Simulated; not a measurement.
# Charge state −2 of S_i (8-fold void) in MgS (Fm-3m), part 2 of 2

Wanted: the geometry of S_i (8-fold void) at charge −2 in MgS (Fm-3m), and the states that it brings. We take a cell of 54 host atoms with 1 S put in.

Plane-wave PAW DFT, PBEsol; relaxation and single points of a defect supercell at fixed charge in a uniform background.

So far: The starting structure; Geometry, PBEsol.

### 3. Single point on the relaxed structure

Level of this step: plane-wave PAW DFT, PBEsol; single point of a charged defect supercell on the structure relaxed with PBEsol.

The relaxed structure is kept and the sampling changed to a 2×2×2 shifted mesh. This run also reports how far each state near the gap is spread.

The sampling is now a 2×2×2 shifted mesh.

Input file qm2.point/input.yaml:

```yaml
crystal:
  checkpoint: "../qm2.relax.run"
  host: checkpoint
total_charge: -2
basis:
  ecutwfc: 420
  xc_grid: 2
hamiltonian:
  xc: pbesol
kpoints:
  mp_grid: { grid: [2, 2, 2], shift: [0.5, 0.5, 0.5] }
scf:
  occupations: { method: fermi_dirac, width: 0.01 }
  max_iter: 60
output:
  forces: true
  eigenvalues: true
  charged_corrections:
    epsilon: 5.53
    static_epsilon: 14.81
    defect_position: [0.25, 0.25, 0.916667]
  eigenstates: { localisation: true }
  populations: true
checkpoint:
  read: "../qm2.relax.run"
  write: "../qm2.point.run"
  compress: false
  write_wavefunctions: false
  write_every: 100000
```

Command:

```console
dft run input.yaml --threads 4 --pin off --max-ram 7536MiB --backend cpu --events-out ev --progress --plain --runs-dir out
```

Numbers of over 12 decimals in the logs are rounded to 6 here.

The log of the run:

```text
[...]
crystal.checkpoint: the structure is that of <dir>, a `relax` run, at its step 9: its result, under pbesol at a charge of -2 e; 55 atoms read, 0 with a starting moment; crystal.structure_sha256 for this input is
[...]
Crystal: 55 atoms, lattice volume = 939.229 Å³
Basis set: ecut = 420 eV, 18197 PW (Γ), exchange–correlation on 150×150×150 points (8 copies of the dense FFT grid, shifted against one another)
Bands: 275, of which v1, the nominal top of the filled ones, is band 220 counted from 1 (219 counted from 0)
Symmetry: 1 space group operations
[...]
k-points: 4 of 8 (time reversal used)
[...]
Stability of the state it starts from, as read at its close in the unpolarized treatment: not read negative (Ritz values of 1 − χ₀K, real part plus size of imaginary part, from 1.1 to 1.3, by its mixing steps under no symmetry)
[...]
iter 1 solved again at ethr=1.85e-5 eV; its pass at ethr=3.10e-3 eV (dr2=8.13e-2 eV) is discarded
[...]
SCF iter   6: F=-76460.656658 eV  HF=-76460.656659 eV  |F-HF|=3.66e-8  |Δ(HF+E_count)|=   3.72e-7  Δρ=3.05e-6  dr2=8.60e-8  ethr=2.27e-11  ⟨swp⟩=11.5  Hψ=7192  notcnv=0
SCF 1 converged in 6 iterations: F = -76460.656658 eV  dr2 = 8.60e-8
[...]
SCF converged after 6 iterations
Free energy (F): -76460.656658 eV
[...]
Internal energy: -76460.656658 eV  (E = F + TS)
E sigma→0 (E₀):  -76460.656658 eV
Fermi energy:    9.233103 eV
[...]
--- Forces (eV/Å), atoms counted from 1 ---
  atom   1  Mg     0.00987533     0.01144277    -0.03495118
  atom   2  S      0.11789929     0.11809328     0.13604318
  [... 3 atoms left out ...]
  atom   6  S      0.19999886     0.19300250     0.20083108
  atom   7  Mg    -0.06840567     0.02573802     0.02190577
  atom   8  S      0.05400145     0.01575944     0.01169679
  [... 3 atoms left out ...]
  atom  12  S      0.12018543     0.12220172     0.11481068
  [... 6 atoms left out ...]
  atom  19  Mg     0.02754512    -0.06785438     0.02365894
  [... 4 atoms left out ...]
  atom  24  S      0.13178527     0.11440194     0.10908086
  atom  25  Mg    -0.01154799    -0.01520204    -0.00741993
  [... 3 atoms left out ...]
  atom  29  Mg     0.02235904     0.03218928    -0.05904872
  [... 25 atoms left out ...]
  atom  55  S     -0.33375513    -0.32617186    -0.33317040
  max |Σ_I F_I| component: 7.85e-6 eV/Å
--- Charged-cell corrections in eV (Makov–Payne, q = -2.000 e, ε = 5.530 of the electrons, 14.810 with the ions) ---
[...]
E_corr1          = +1.535934  (monopole, q²α_M/2εL)
  F Makov-Payne    = n/a  (the rows are of the electrons' constant alone; dft place-levels tells what screens the charge)
[...]
--- Band table (eV) ---
[...]
[... further k-points left out ...]
--- Löwdin populations: 55 sites ---
  site symbol       q [e]
     0     Mg      8.5716
     1      S      7.2806
  [... 3 atoms left out ...]
     5      S      7.2868
     6     Mg      8.5882
     7      S      7.2938
  [... 3 atoms left out ...]
    11      S      7.2806
  [... 6 atoms left out ...]
    18     Mg      8.5880
  [... 4 atoms left out ...]
    23      S      7.2805
    24     Mg      8.5890
  [... 3 atoms left out ...]
    28     Mg      8.5880
  [... 25 atoms left out ...]
    54      S      7.0317
  spilling = 0.010454 (of n_electrons = 440.000000)
```

Elapsed: 80 s, on 4 threads of Arm Neoverse V1, shared host; peak memory 4.5 GiB.

Under PBEsol at a 2×2×2 shifted mesh the largest force component on this structure is 0.33 eV/Å, so it isn't at rest in these settings.

States next to the filling edge at the first k-point, on the run's own zero (eigenstates.tsv). The participation number counts the atoms that a state is spread over, of 55; bands count from 0.

```tsv
spin	band	energy (eV)	occupation	participation	largest share on	share
both	214	6.646	2.00	9.8	S12	0.17
both	215	6.715	2.00	20.0	S12	0.10
both	216	6.716	2.00	20.0	S2	0.10
both	217	7.797	2.00	5.4	S6	0.34
both	218	8.365	2.00	6.8	S2	0.26
both	219	8.368	2.00	6.8	S55	0.24
both	220	10.154	0.00	32.1	Mg51	0.09
both	221	10.203	0.00	39.4	Mg21	0.05
both	222	10.204	0.00	39.4	Mg37	0.05
both	223	10.576	0.00	37.5	Mg5	0.06
both	224	10.643	0.00	42.8	Mg1	0.05
```

Under PBEsol at the first k-point of a 2×2×2 shifted mesh, the highest filled state is spread over 7 of 55 atoms, and the lowest empty one, 1.79 eV above it, is spread over 32 of 55 atoms.

Löwdin populations of the atoms near the centre, and their excess over far atoms of the same element, which can also hold differences between inequivalent host sites (the log counts sites from 0):

```tsv
atom	distance from the centre (Å)	electrons	excess
S55	0.14	7.032	-0.263
Mg7	2.29	8.588	0.018
Mg19	2.30	8.588	0.018
Mg29	2.30	8.588	0.018
Mg25	2.44	8.589	0.018
S6	2.67	7.287	-0.008
S2	2.73	7.281	-0.014
S12	2.73	7.281	-0.014
```

From the caveats of place-levels on the PBEsol run of this state at a 2×2×2 shifted mesh, each cut to its opening words:

- charge −2: it parts from the run that its charge is read beside by 2 carriers, of which the mean alone is read, by its potential at epsilon 5.53, taken for that of held [...]
- charge −2: its alignment with the host at atomic sites is doubtful: the mean over the far sites moves by +0.2409 eV from their farther parts to their nearer, more than [...]
- charge −2: its displacements don't fall off away from the defect: farther atoms stand 0.028 Å off the host's places

### 4. Outcome

```
charge                                                                 : −2
total moment                                                           : none, the run has no spin polarisation
energy gained in the first finished relaxation of this state as set up : 5.80 eV, from the start as set up
largest displacement from the places given at the start                : 0.49 Å
neighbours of S55                                                      : Mg 2.30, Mg 2.35, Mg 2.35, Mg 2.35, S 2.69, S 2.69, S 2.69 Å
highest filled state at the first k-point                              : spread over 7 of 55 atoms
lowest empty state at the first k-point                                : 1.79 eV above it, spread over 32 of 55 atoms
```

What this shows: At charge −2 the cell relaxes by 5.80 eV from its start (a figure that depends in part on that start) in its first finished relaxation; after the last one (PBEsol) atoms stand up to 0.49 Å from the places given at the start; at the first k-point the highest filled state is spread over 7 of 55 atoms and the lowest empty one lies 1.79 eV above it. place-levels (PBEsol) holds charge −2 at 0 μB, and puts (−1/−2) at 3.66 eV (with band filling) above the valence top, with a gap of 2.73 eV. The energy fell by 5.804 eV from the randomly displaced start; against the sites as typed, S24 ends farthest off, by 0.49 Å, once the mean shift is taken out. Against a neutral run at the same places, place-levels reads the difference in charge as narrow (1.40 Å where it is widest against the cell, wide from 1.55 Å); the carrier so read can be that of either run. What this leaves open: PBEsol makes the gap too small and tends to spread out bound carriers; force components of up to 0.33 eV/Å remain in a run at the final settings.

[Logs are printed without paths, hosts, clocks, repeated set-up lines and the standing remarks that a program may print on its own settings, such as how far it seeks lower states.]

[Hosts, paths, dates, database ids (printed as entryN), source tags and the programs' standing remarks are cut or masked in the printed files.]

[A defect's name tells the site on which it was built; relaxed atoms can leave that site.]

[For some hosts the program warned that the k-mesh of the response run may be too coarse for force constants and the static dielectric constant; such warnings are not shown here.]
